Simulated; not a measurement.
## GaP (F-43m): ε∞ against volume, fitted and tested on a withheld row

System: GaP (F-43m), 1 P and 1 Ga in the cell. From the study “Phonons of GaP (F-43m) against volume”.

Method: DFT PBE, scalar-relativistic, plane waves, PAW; PAW set soft_1. Settings shared by all rows: cutoff 420 eV. Only the zone centre was solved, so an instability at another wavevector cannot show here.

Each row is one cell with its response, relaxed at fixed volume as far as symmetry leaves anything free; energies are extrapolated to zero smearing, and E0 is that at rest; shape and atoms are relaxed in each cell where symmetry leaves them free.

Results; the value marked ? is withheld:

```csv
volume (Å³/atom),ε∞
18.784,9.941
19.201,10.040
19.619,10.156
20.036,10.290
20.454,?
20.662,10.529
20.871,10.619
21.288,10.818
21.706,11.042
22.123,11.297
```

**Question.** Choose a law, fit it, and give the withheld ε∞ (volume = 20.454 Å³/atom).

**Law.** No simple law fixes how ε∞ follows the volume; over a few percent its logarithm is smooth, so a cubic in u = ln(V/20.662) is fitted. In symbols, ln ε∞ = c0 + c1 u + c2 u² + c3 u³.

**Fit.** Least squares on 9 rows gives c0 = 2.35405, c1 = 0.82363, c2 = 2.73362 and c3 = 4.29465.

| volume (Å³/atom) | ln ε∞ | computed | fit | computed − fit |
| --- | --- | --- | --- | --- |
| 18.784 | 2.2967 | 9.941 | 9.9410 | 0.0000 |
| 19.201 | 2.3066 | 10.040 | 10.0408 | -0.0008 |
| 19.619 | 2.3181 | 10.156 | 10.1566 | -0.0006 |
| 20.036 | 2.3312 | 10.290 | 10.2900 | 0.0000 |
| 20.662 | 2.3541 | 10.529 | 10.5281 | 0.0009 |
| 20.871 | 2.3626 | 10.619 | 10.6187 | 0.0003 |
| 21.288 | 2.3812 | 10.818 | 10.8177 | 0.0003 |
| 21.706 | 2.4017 | 11.042 | 11.0431 | -0.0011 |
| 22.123 | 2.4245 | 11.297 | 11.2960 | 0.0010 |

At u = 0 the slope d ln ε∞ / d ln V is 0.824, so ε∞ rises as the cell expands.

**Prediction.** At volume = 20.454 Å³/atom, the fit gives ln ε∞ = 2.3460, so the law predicts 10.4436. The computed value is 10.444, within one unit of its last digit of the prediction. The row lies between fitted rows, so this is an interpolation.

Wall times in the study that this comes from, which may hold more runs than are used here (PBE, GaP, 2 atoms, cutoff 420 eV), all on 4 threads of Intel Xeon at 2.70GHz, shared host:

| run | k-mesh | runs | wall time |
| --- | --- | --- | --- |
| cell relaxation | 8×8×8 | 1 | 4.2 s |
| cell relaxation | 12×12×12 | 1 | 2.9 s |
| DFPT phonons and Raman tensors | 12×12×12 | 1 | 2.2 min |
| SCF | 12×12×12 | 9 | 1.2 to 1.7 s each |
| DFPT phonons | 12×12×12 | 9 | 38 to 49 s each |

[Logs are printed without paths, hosts, clocks, repeated set-up lines and the standing remarks that a program may print on its own settings, such as how far it seeks lower states.]

[Hosts, paths, dates, database ids (printed as entryN), source tags and the programs' standing remarks are cut or masked in the printed files.]
